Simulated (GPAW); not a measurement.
# Angle-resolved view of monolayer T-CdBr2, part 3 of 3

How far below the vacuum do the levels of monolayer T-CdBr2 lie, and where along the normal do they sit? Spin–orbit coupling is left out of the bands unless a step names it.

GPAW 26.7.0; DFT, PBEsol, PAW datasets of GPAW, plane waves, scalar-relativistic.

So far, gap on the k-mesh (eV): step 2 (the crystal that the slab is cut from) 2.74.

### Step 4. Layer-resolved bands, DOS and potential

The main run: bands along the zone's path, the DOS and the planar potential.

run.py reads:

```python
import json
import numpy as np
from ase import Atoms
from ase.parallel import paropen
from gpaw import GPAW, PW, FermiDirac, Mixer, MixerDif, setup_paths

setup_paths.insert(0, '.')
atoms = Atoms(['Br', 'Cd', 'Br'],
              cell=[[3.95, 0.0, 0.0], [-1.975, 3.4208, 0.0], [0.0, 0.0, 18.111667]],
              scaled_positions=[[0.333333, 0.666667, 0.586235], [0.666667, 0.333333, 0.5], [0.0, -0.0, 0.413765]],
              pbc=(True, True, True))
params = dict(mode=PW(420),
              xc='PBEsol',
              kpts={'size': (12, 12, 1), 'gamma': True},
              occupations=FermiDirac(0.02),
              nbands=-8,
              maxiter=200,
              txt='gs.txt',
              mixer=Mixer(0.05, 8, 80))
atoms.calc = calc = GPAW(**params)
atoms.get_potential_energy()
ef = calc.get_fermi_level()
nk, ns = len(calc.get_ibz_k_points()), calc.get_number_of_spins()
out = dict(free=atoms.get_potential_energy(force_consistent=True), ef=ef, nel=calc.get_number_of_electrons(), cell=atoms.cell[:], frac=atoms.get_scaled_positions(wrap=False),
           eig=[[calc.get_eigenvalues(k, s) for k in range(nk)] for s in range(ns)], forces=atoms.get_forces(apply_constraint=False))
out['v'] = calc.get_electrostatic_potential().mean(axis=(0, 1))
out['site_potential'] = calc.get_atomic_electrostatic_potentials()
dos = calc.dos(shift_fermi_level=False)
e = ef + np.arange(-30, 12, 0.05)
out['e'], out['dos'] = e - ef, dos.raw_dos(e, width=0.12)
kpts = [[0.333333, 0.333333, 0.0], [0.316667, 0.316667, 0.0], [0.3, 0.3, 0.0], [0.283333, 0.283333, 0.0], ..., [0.35, 0.3, 0.0]]  # list cut here
bands = calc.fixed_density(kpts=kpts, symmetry='off', txt='bands.txt', convergence={'bands': -2})
out['band_e'] = [[bands.get_eigenvalues(k, s) for k in range(len(kpts))] for s in range(ns)]
bands.write('bands.gpw', mode='all')
with paropen('out.json', 'w') as f:
    json.dump(out, f, default=lambda a: a.tolist())
```

The run is started by

```bash
$ gpaw-setup -f PBEsol Br > setup.log
$ gpaw-setup -f PBEsol Cd > setup.log
$ OMP_NUM_THREADS=1 mpirun -n 4 gpaw python run.py > run.log
```

Numbers of over 12 decimals in the logs are rounded to 6 here.

What it wrote:

```text
__  _  _
 | _ |_)|_||  |
 |__||  | ||/\| - 26.7.0

units:  Angstrom and eV
cores:  4
OpenMP: True

Versions:

Paths:

Git-hashes:

OMP_NUM_THREADS: 1

Environment variables:
  GPAW_CPUPY:          False
  GPAW_DEBUG:          False
  GPAW_MPI_BACKEND:    cgpaw
  GPAW_MPI_OPTIONS:    None
  GPAW_NO_C_EXTENSION: False
  GPAW_NO_GPU_MPI:     False
  GPAW_TRACE:          False
  GPAW_USE_GPUS:       False

Input parameters:
  mode=PW(ecut=420.0),
  kpts=MonkhorstPack(size=(12, 12, 1), gamma=True),
  maxiter=200,
  mixer=Pulay(name='pulay', nmaxold=8, beta=0.05, weight=80, sigma=0.015, g_ss=None),
  nbands=-8,
  occupations=Occupations(name='fermi-dirac', width=0.02, fixmagmom=False),
  xc=XC(name='PBEsol')

Diagonalizing LCAO Hamiltonian
Converting LCAO to pw mode

         Br

             Cd

       Br

Atoms  # Å, Bohr magnetons
|   | symbol |         x |        y |         z |    initial magnetic moments |
|---|--------|-----------|----------|-----------|-----------------------------|
| 0 |     Br | -0.000002 | 2.280534 | 10.617693 | ( 0.0000,  0.0000,  0.0000) |
| 1 |     Cd |  1.975002 | 1.140266 |  9.055834 | ( 0.0000,  0.0000,  0.0000) |
| 2 |     Br |  0.000000 | 0.000000 |  7.493974 | ( 0.0000,  0.0000,  0.0000) |

Unit cell  # Å
| periodic |         x |        y |         z |   lengths |     angles |
|----------|-----------|----------|-----------|-----------|------------|
|      yes |  3.950000 | 0.000000 |  0.000000 |  3.950000 |  90.000000 |
|      yes | -1.975000 | 3.420800 |  0.000000 |  3.950000 |  90.000000 |
|      yes |  0.000000 | 0.000000 | 18.111667 | 18.111667 | 120.000003 |

Number of symmetries: 1
Symmetry operations  # r_c * U_cc + t_c -> r_c
|   | kind |            matrix            |
|---|------|------------------------------|
| 0 |  E   |  1, 0, 0,  0, 1, 0,  0, 0, 1 |

BZ-sampling:
  Number of BZ points: 144
  Number of IBZ points: 74

  Monkhorst-Pack size: [12, 12, 1]
  Monkhorst-Pack shift: [0.041667, 0.041667, 0.0]

K-points  # in reciprocal-cell coordinates
|     |                                coordinates |     weight |
|-----|--------------------------------------------|------------|
|   0 | ( -0.00000000,  -0.00000000,   0.00000000) | 0.00694444 |
|   1 | ( -0.00000000,   0.08333333,   0.00000000) | 0.01388889 |
|   2 | ( -0.00000000,   0.16666667,   0.00000000) | 0.01388889 |
|   3 | ( -0.00000000,   0.25000000,   0.00000000) | 0.01388889 |
|   4 | ( -0.00000000,   0.33333333,   0.00000000) | 0.01388889 |
|   5 | ( -0.00000000,   0.41666667,   0.00000000) | 0.01388889 |
|   6 | ( -0.00000000,   0.50000000,   0.00000000) | 0.00694444 |
|   7 | (  0.08333333,  -0.41666667,   0.00000000) | 0.01388889 |
|   8 | (  0.08333333,  -0.33333333,   0.00000000) | 0.01388889 |
|   9 | (  0.08333333,  -0.25000000,   0.00000000) | 0.01388889 |
| ... |                                            |            |
|  73 | (  0.50000000,   0.50000000,   0.00000000) | 0.00694444 |

Plane wave coefficients: 4829
Cutoff: 420.0 eV

Spin-components: 1 (collinear spins)
Bands:           21
Projectors:      16
Spin-degeneracy: 2
Datatype:        complex128

  Storage: CPU
  Wave functions: 119_968_800 bytes (29_992_200 per core)
  Projectors: 131_394_400 bytes (32_848_600 per core)

Parallelization:
  kpt:    4
  domain: 1
  band:   1

Density:
  Valence electrons: 26.0
  Components: 1
  Grid points: [20 20 90]
  Charge: 0.0  # |e|

Potential:
  Grid points: [20 20 90]

species:
  Br:
    name:    Bromine
    Z:       35.0
    valence: 7
    core:    28
    charge:  0.0  # [|e|]
    compensation charges:
      type: gauss
      rc: 0.35  # [Å]
      lmax: 2
    cutoffs:
      filter: 1.98  # [Å]
      core: 2.38  # [Å]
    projectors
    | kind |    occ | energy [eV] | rcut [Å] |
    |------|--------|-------------|----------|
    |   4s |  2.000 |     -20.120 |    1.111 |
    |   4p |  5.000 |      -7.856 |    1.111 |
    |    s |        |       7.091 |    1.111 |
    |    p |        |      19.355 |    1.111 |
    |    d |        |       0.000 |    1.111 |

    Using partial waves for Br as LCAO basis

  Cd:
    name:    Cadmium
    Z:       48.0
    valence: 12
    core:    36
    charge:  0.0  # [|e|]
    compensation charges:
      type: gauss
      rc: 0.38  # [Å]
      lmax: 2
    cutoffs:
      filter: 2.12  # [Å]
      core: 2.62  # [Å]
    projectors
    | kind |    occ | energy [eV] | rcut [Å] |
    |------|--------|-------------|----------|
    |   5s |  2.000 |      -5.696 |    1.191 |
    |   5p |  0.000 |      -1.145 |    1.228 |
    |   4d | 10.000 |     -11.735 |    1.164 |
    |    s |        |      21.516 |    1.191 |
    |    p |        |      26.066 |    1.228 |
    |    d |        |      15.476 |    1.164 |

    Using partial waves for Cd as LCAO basis

Reference energy: -293813.023477  # eV

eigensolver:
  PPCG
  Converge bands: occupied
  niter=2

density mixing:
  Pulay-Mixer
  Linear mixing parameters: 0.05
  Old densities: 8
  Fourier metric: weight=80, sigma=0.015

occupation numbers:
  Fermi-Dirac:
    width: 0.0200  # eV

poisson solver:
  ecut: 3360.0  # eV

xc functional:
  name: PBEsol with 2 nearest neighbor stencil

Initialization done in: 1.940 s

convergence criteria:
- Maximum [total energy] change in last 3 cyles: 0.0005 eV / valence electron
- Maximum integral of absolute [dens]ity change: 0.0001 electrons / valence electron
- Maximum integral of absolute [eigenst]ate change: 4e-08 eV^2 / valence electron
maximum number of iterations: 200

SCF iterations
|iter     |     time |      energy | eigst |  dens |
|---------|----------|-------------|-------|-------|
|iter:   1|       0s |   -7.944756 | -0.84 |       |
|iter:   2|       1s |   -7.848142 | -2.57 | -1.29 |
|iter:   3|       2s |   -7.550415 | -1.65 | -1.33 |
|iter:   4|       3s |   -7.534815 | -3.57 | -1.58 |
|iter:   5|       5s |   -7.521465 | -3.17 | -1.69 |
|iter:   6|       6s |   -7.530930 | -2.83 | -2.15 |
|iter:   7|       7s |   -7.519245c| -3.33 | -2.14 |
|iter:   8|       8s |   -7.518938c| -4.66 | -2.82 |
|iter:   9|       9s |   -7.518917c| -6.09 | -3.16 |
|iter:  10|      11s |   -7.518906c| -6.34 | -3.43 |
|iter:  11|      12s |   -7.518906c| -7.36 | -3.96 |
|iter:  12|      13s |   -7.518906c| -7.43c| -4.36c|

Converged in 12 steps
SCF loop duration: 14.256 s (1.188 s/step)
Energy contributions relative to reference atoms: (reference = -293813.023477)

Energy contributions:
  Kinetic:          23.745828
  Coulomb:         -21.542832
  Zero:              0.046796
  External:          0.000000
  Xc:               -9.768698
  Entropy:           0.000000
  Spinorbit:         0.000000
  ----------------------------
  Free energy:      -7.518906
  Extrapolated:     -7.518906

dipole moment: (-7.358674, -13.886543, -0.000076)  # |e|*Ang

Fermi level: -2.099
Eigenvalues  # (at kpt = [-0.000, -0.000, 0.000])
| band index |      eig [eV] | occ [0-2] |
|------------|---------------|-----------|
|          0 |       -17.871 |     2.000 |
|        ... |               |           |
|          5 |       -10.631 |     2.000 |
|          6 |       -10.631 |     2.000 |
|          7 |        -7.265 |     2.000 |
|          8 |        -4.929 |     2.000 |
|          9 |        -4.552 |     2.000 |
|         10 |        -4.552 |     2.000 |
|         11 |        -4.079 |     2.000 |
|         12 |        -4.079 |     2.000 |
|         13 |        -0.752 |     0.000 |
|         14 |         1.147 |     0.000 |
|         15 |         2.773 |     0.000 |
|         16 |         2.875 |     0.000 |
|         17 |         3.861 |     0.000 |
|         18 |         4.047 |     0.000 |
|         19 |         4.047 |     0.000 |
|         20 |         4.963 |     0.000 |

Gap: 3.327 eV
Transition (v -> c):
  (s=0, k=0, n=12, [-0.00, -0.00, 0.00]) -> (s=0, k=0, n=13, [-0.00, -0.00, 0.00])
No difference between direct/indirect transitions

Forces  # eV/Ang
|        x |        y |        z |
|----------|----------|----------|
|  0.00001 | -0.00000 |  0.00630 |  # Br   0
| -0.00000 |  0.00000 |  0.00007 |  # Cd   1
|  0.00000 | -0.00000 | -0.00617 |  # Br   2

Force computation time: 0.113  # s
```

The job ended after 30 s (4 MPI ranks of Intel Xeon 6975P-C (Granite Rapids), shared host; 2 min of CPU time).

This step gave:

* free energy: -7.519 eV
* Fermi energy: -2.099 eV

A(k,E), total over k along the path and E. Zero: valence-band maximum.

Ten even steps from '0' (0.01 eV⁻¹) to '9' (4.53 eV⁻¹), each cell a mean:
```
000000000220001322232233200000
000000000013332000000000000000
100001000000000000000000000001
222222233100000023332100013322
000000000231013300001233310000
000000000002220000000000000000
000000000000000000000000000000
000000000000000000000000000000
000000000000000000000000000000
000000000000000000000000000000
000000000000100000000000000000
112333344677776433344455543211
654444666799899996433211124556
000233237511111345665433210000
233234640000000013212344566432
876543100000000000232000001468
001000000000000000002333333210
222333333332222333333222222222
111000000000000000000122221111
000000000000000000000000000000
000000000000000000000000000000
000000000000000000000000000000
```
Columns: k along the path (Å⁻¹) from 0 to 2.51; rows upwards: E (eV) from -5.72 to 6.08.

A(k,E), top over k along the path and E. Zero: valence-band maximum.

Ten even steps from '0' (0.00 eV⁻¹) to '9' (1.59 eV⁻¹), each cell a mean:
```
000000000210001221222222100000
000000000012221000000000000000
000000000000000000000000000000
111111122000000012221000011211
000000000121002200000122210000
000000000001210000000000000000
000000000000000000000000000000
000000000000000000000000000000
000000000000000000000000000000
000000000000000000000000000000
000000000000100000000000000000
112223345678887544444555543211
554445665799899995332211124555
000233237411111345655333210000
233223540000000013212334455432
765543100000000000131000001357
001000000000000000001333333210
212222222222222222222111111112
000000000000000000000111111100
000000000000000000000000000000
000000000000000000000000000000
000000000000000000000000000000
```
Columns: k along the path (Å⁻¹) from 0 to 2.51; rows upwards: E (eV) from -5.72 to 6.08.

A(k,E), middle over k along the path and E. Zero: valence-band maximum.

Ten even steps from '0' (0.00 eV⁻¹) to '9' (0.53 eV⁻¹), each cell a mean:
```
000000000210001223455555400000
000000000012221000000000000000
322222210000000000000000000123
777776676200000157886311158987
000000001452125510013688841000
000000000003541000000000000000
000000000000000000000000000000
000000000000000000000000000000
000000000000000000000000000000
000000000000000000000000000000
000000000000000000000000000000
012222111122222111111222322110
443222333454445554332211112344
000122125311111233344333210000
122245630000000013212344566421
998642000000000000232000001479
111000000111111100002333333311
555566777666666677666433333455
222110000000000000001234433222
000000000000000000000000000000
000000000000000000000000000000
000000000000000000000000000000
```
Columns: k along the path (Å⁻¹) from 0 to 2.51; rows upwards: E (eV) from -5.72 to 6.08.

Peaks of A(k,E) at the labelled points: for each region the eleven nearest the zero at most, each over 6 % of that point's highest, and the highest may be left out; weight and spread sum the levels within three half widths or 0.3 eV, so near peaks share levels. Peaks of the spectral function, the first 40 of 52 rows:

| point | weight on | E (eV) | A (1/eV) | weight near the peak | rms spread of levels (eV) |
| --- | --- | --- | --- | --- | --- |
| K | total | -3.54 | 4.029 | 1 | 0 |
| K | total | -2.3 | 8.251 | 3 | 0.141 |
| K | total | -2 | 4.527 | 1 | 0 |
| K | total | -0.48 | 7.985 | 2 | 0 |
| K | total | 4.46 | 3.935 | 1 | 0 |
| K | top | -3.54 | 1.009 | 0.249 | 0 |
| K | top | -2.3 | 2.491 | 0.975 | 0.146 |
| K | top | -2 | 1.66 | 0.376 | 0 |
| K | top | -0.48 | 2.672 | 0.669 | 0 |
| K | top | 4.46 | 0.921 | 0.234 | 0 |
| K | middle | -3.54 | 0.911 | 0.227 | 0 |
| K | middle | -2.3 | 1.349 | 0.365 | 0.081 |
| K | middle | -0.48 | 0.723 | 0.181 | 0 |
| K | middle | 4.46 | 1.314 | 0.334 | 0 |
| Γ | total | -3.18 | 3.977 | 1 | 0 |
| Γ | total | -0.84 | 4.356 | 1 | 0 |
| Γ | total | -0.48 | 8.292 | 2 | 0 |
| Γ | total | 0 | 8.221 | 2 | 0 |
| Γ | total | 3.32 | 3.965 | 1 | 0 |
| Γ | total | 5.22 | 3.991 | 1 | 0 |
| Γ | top | -3.18 | 0.984 | 0.247 | 0 |
| Γ | top | -0.84 | 1.337 | 0.299 | 0 |
| Γ | top | -0.48 | 3.101 | 0.75 | 0 |
| Γ | top | 0 | 3.213 | 0.784 | 0 |
| Γ | top | 3.32 | 0.981 | 0.247 | 0 |
| Γ | top | 5.22 | 1.248 | 0.313 | 0 |
| Γ | middle | -3.18 | 1.009 | 0.255 | 0 |
| Γ | middle | -0.84 | 0.437 | 0.107 | 0 |
| Γ | middle | -0.48 | 0.357 | 0.083 | 0 |
| Γ | middle | 0 | 0.312 | 0.075 | 0 |
| Γ | middle | 3.32 | 0.827 | 0.209 | 0 |
| Γ | middle | 5.22 | 0.371 | 0.093 | 0 |
| M | total | -3.64 | 4.032 | 1 | 0 |
| M | total | -2.92 | 4.049 | 1 | 0 |
| M | total | -1.48 | 6.537 | 2 | 0.038 |
| M | total | -0.34 | 4.6 | 2 | 0.094 |
| M | total | -0.16 | 4.604 | 2 | 0.094 |
| M | total | 3.78 | 3.988 | 1 | 0 |
| M | total | 6 | 3.975 | 1 | 0 |
| M | top | -3.64 | 1.049 | 0.259 | 0 |

From the valence-band maximum. Table of planar mean, electrostatic potential by z:

| z (Å) | planar mean, electrostatic potential (eV) |
| --- | --- |
| 0.0 | 7.15 |
| 0.5 | 7.15 |
| 1.0 | 7.15 |
| 1.5 | 7.15 |
| 2.0 | 7.15 |
| 2.5 | 7.15 |
| 3.0 | 7.15 |
| 3.5 | 7.15 |
| 4.0 | 7.15 |
| 4.5 | 7.15 |
| 5.0 | 7.13 |
| 5.5 | 7.08 |
| 6.0 | 6.79 |
| 6.5 | 5.36 |
| 7.0 | -0.750 |
| 7.5 | -9.06 |
| 8.0 | -2.75 |
| 8.5 | -2.46 |
| 9.0 | -9.13 |
| 9.5 | -4.02 |
| 10.0 | -1.54 |
| 10.5 | -8.63 |
| 11.0 | -3.13 |
| 11.5 | 4.61 |
| 12.0 | 6.64 |
| 12.5 | 7.05 |
| 13.0 | 7.13 |
| 13.5 | 7.14 |
| 14.0 | 7.15 |
| 14.5 | 7.15 |
| 15.0 | 7.15 |
| 15.5 | 7.15 |
| 16.0 | 7.15 |
| 16.5 | 7.15 |
| 17.0 | 7.15 |
| 17.5 | 7.15 |
| 18.0 | 7.15 |

The DOS has structure finer than the step of the table below, so its rows give means over 1 eV, whole bins alone (the curve runs from -15.0 to 7.78 eV). Peaks (eV: height): -13.3: 11.9, -6.5: 22.7, -3.5: 5.11, -1.5: 5.89, -0.3: 7.89, 4.3: 3.83.

DOS against E, zero at the valence-band maximum; means over each step:

| E (eV) | DOS (states/eV/cell) |
| --- | --- |
| -14 | 0.685 |
| -13 | 3.31 |
| -12 | 0 |
| -11 | 0 |
| -10 | 0 |
| -9 | 0 |
| -8 | 0 |
| -7 | 7.82 |
| -6 | 2.18 |
| -5 | 0 |
| -4 | 0.839 |
| -3 | 1.91 |
| -2 | 2.56 |
| -1 | 3.54 |
| 0 | 3.14 |
| 1 | 0 |
| 2 | 0 |
| 3 | 0.0367 |
| 4 | 1.85 |
| 5 | 0.156 |
| 6 | 1.15 |
| 7 | 2.25 |

Electrostatic potential energy averaged over the atom's compensation charge by atom:

| atom | electrostatic potential energy averaged over the atom's compensation charge (eV) |
| --- | --- |
| Br1 | -118 |
| Cd2 | -97 |
| Br3 | -118 |

States with weight above 0.08 nearest the zero at K of the zone, within the window kept, -3.6 to 6.1 eV (levels that the program groups as degenerate share a row):

| E (eV) | weight, total | weight, top | weight, middle |
| --- | --- | --- | --- |
| -3.54 | 1.00 | 0.25 | 0.23 |
| -2.30 | 2.00 | 0.60 | 0.34 |
| -2.00 | 1.00 | 0.38 | 0.03 |
| -0.48 | 2.00 | 0.67 | 0.18 |
| 4.45 | 1.00 | 0.23 | 0.33 |

States with weight above 0.08 nearest the zero at Γ of the zone, within the window kept, -3.6 to 6.1 eV (levels that the program groups as degenerate share a row):

| E (eV) | weight, total | weight, top | weight, middle |
| --- | --- | --- | --- |
| -3.19 | 1.00 | 0.25 | 0.26 |
| -0.85 | 1.00 | 0.30 | 0.11 |
| -0.47 | 2.00 | 0.75 | 0.08 |
| 0.00 | 2.00 | 0.78 | 0.07 |
| 3.33 | 1.00 | 0.25 | 0.21 |
| 5.22 | 1.00 | 0.31 | 0.09 |

States with weight above 0.08 nearest the zero at M of the zone, within the window kept, -3.6 to 6.1 eV (levels that the program groups as degenerate share a row):

| E (eV) | weight, total | weight, top | weight, middle |
| --- | --- | --- | --- |
| -3.64 | 1.00 | 0.26 | 0.22 |
| -2.92 | 1.00 | 0.32 | 0.13 |
| -1.51 | 1.00 | 0.31 | 0.15 |
| -1.44 | 1.00 | 0.34 | 0.09 |
| -0.34 | 1.00 | 0.30 | 0.11 |
| -0.15 | 1.00 | 0.41 | 0.02 |
| 3.78 | 1.00 | 0.23 | 0.31 |
| 6.00 | 1.00 | 0.27 | 0.20 |

The largest force component on a free atom is 0.006 eV/Å, so the atoms are at rest for these settings too.

### Step 5. Summary of results

* ionisation potential: 7.15 eV
* electron affinity (Kohn–Sham): 3.82 eV

The valence top of monolayer T-CdBr2 lies 7.15 eV below the vacuum and the lowest empty level 3.82 eV. The gap on the path is direct at Γ. The scalar-relativistic gap is 0.59 eV wider than in the crystal as given, the usual direction, since the bands that disperse along the stacking narrow in few sheets; relaxation of the sheet may add to it. The in-plane lattice is the parent's, not this functional's own, and band edges are sensitive to such strain. Spin–orbit coupling is left out, which matters for the heavy atoms here. The affinity uses the Kohn–Sham gap, which is too small, so the true affinity is lower and the true ionisation potential usually higher.

[Logs are printed without paths, hosts, clocks, repeated set-up lines and the standing remarks that a program may print on its own settings, such as how far it seeks lower states.]

[Hosts, paths, dates, database ids (printed as entryN), source tags and the programs' standing remarks are cut or masked in the printed files.]

[Maps of the electrostatic potential energy from the unnamed code leave out the sawtooth potential of an applied field or a dipole correction, so their vacuum need not be flat; work functions include it.]
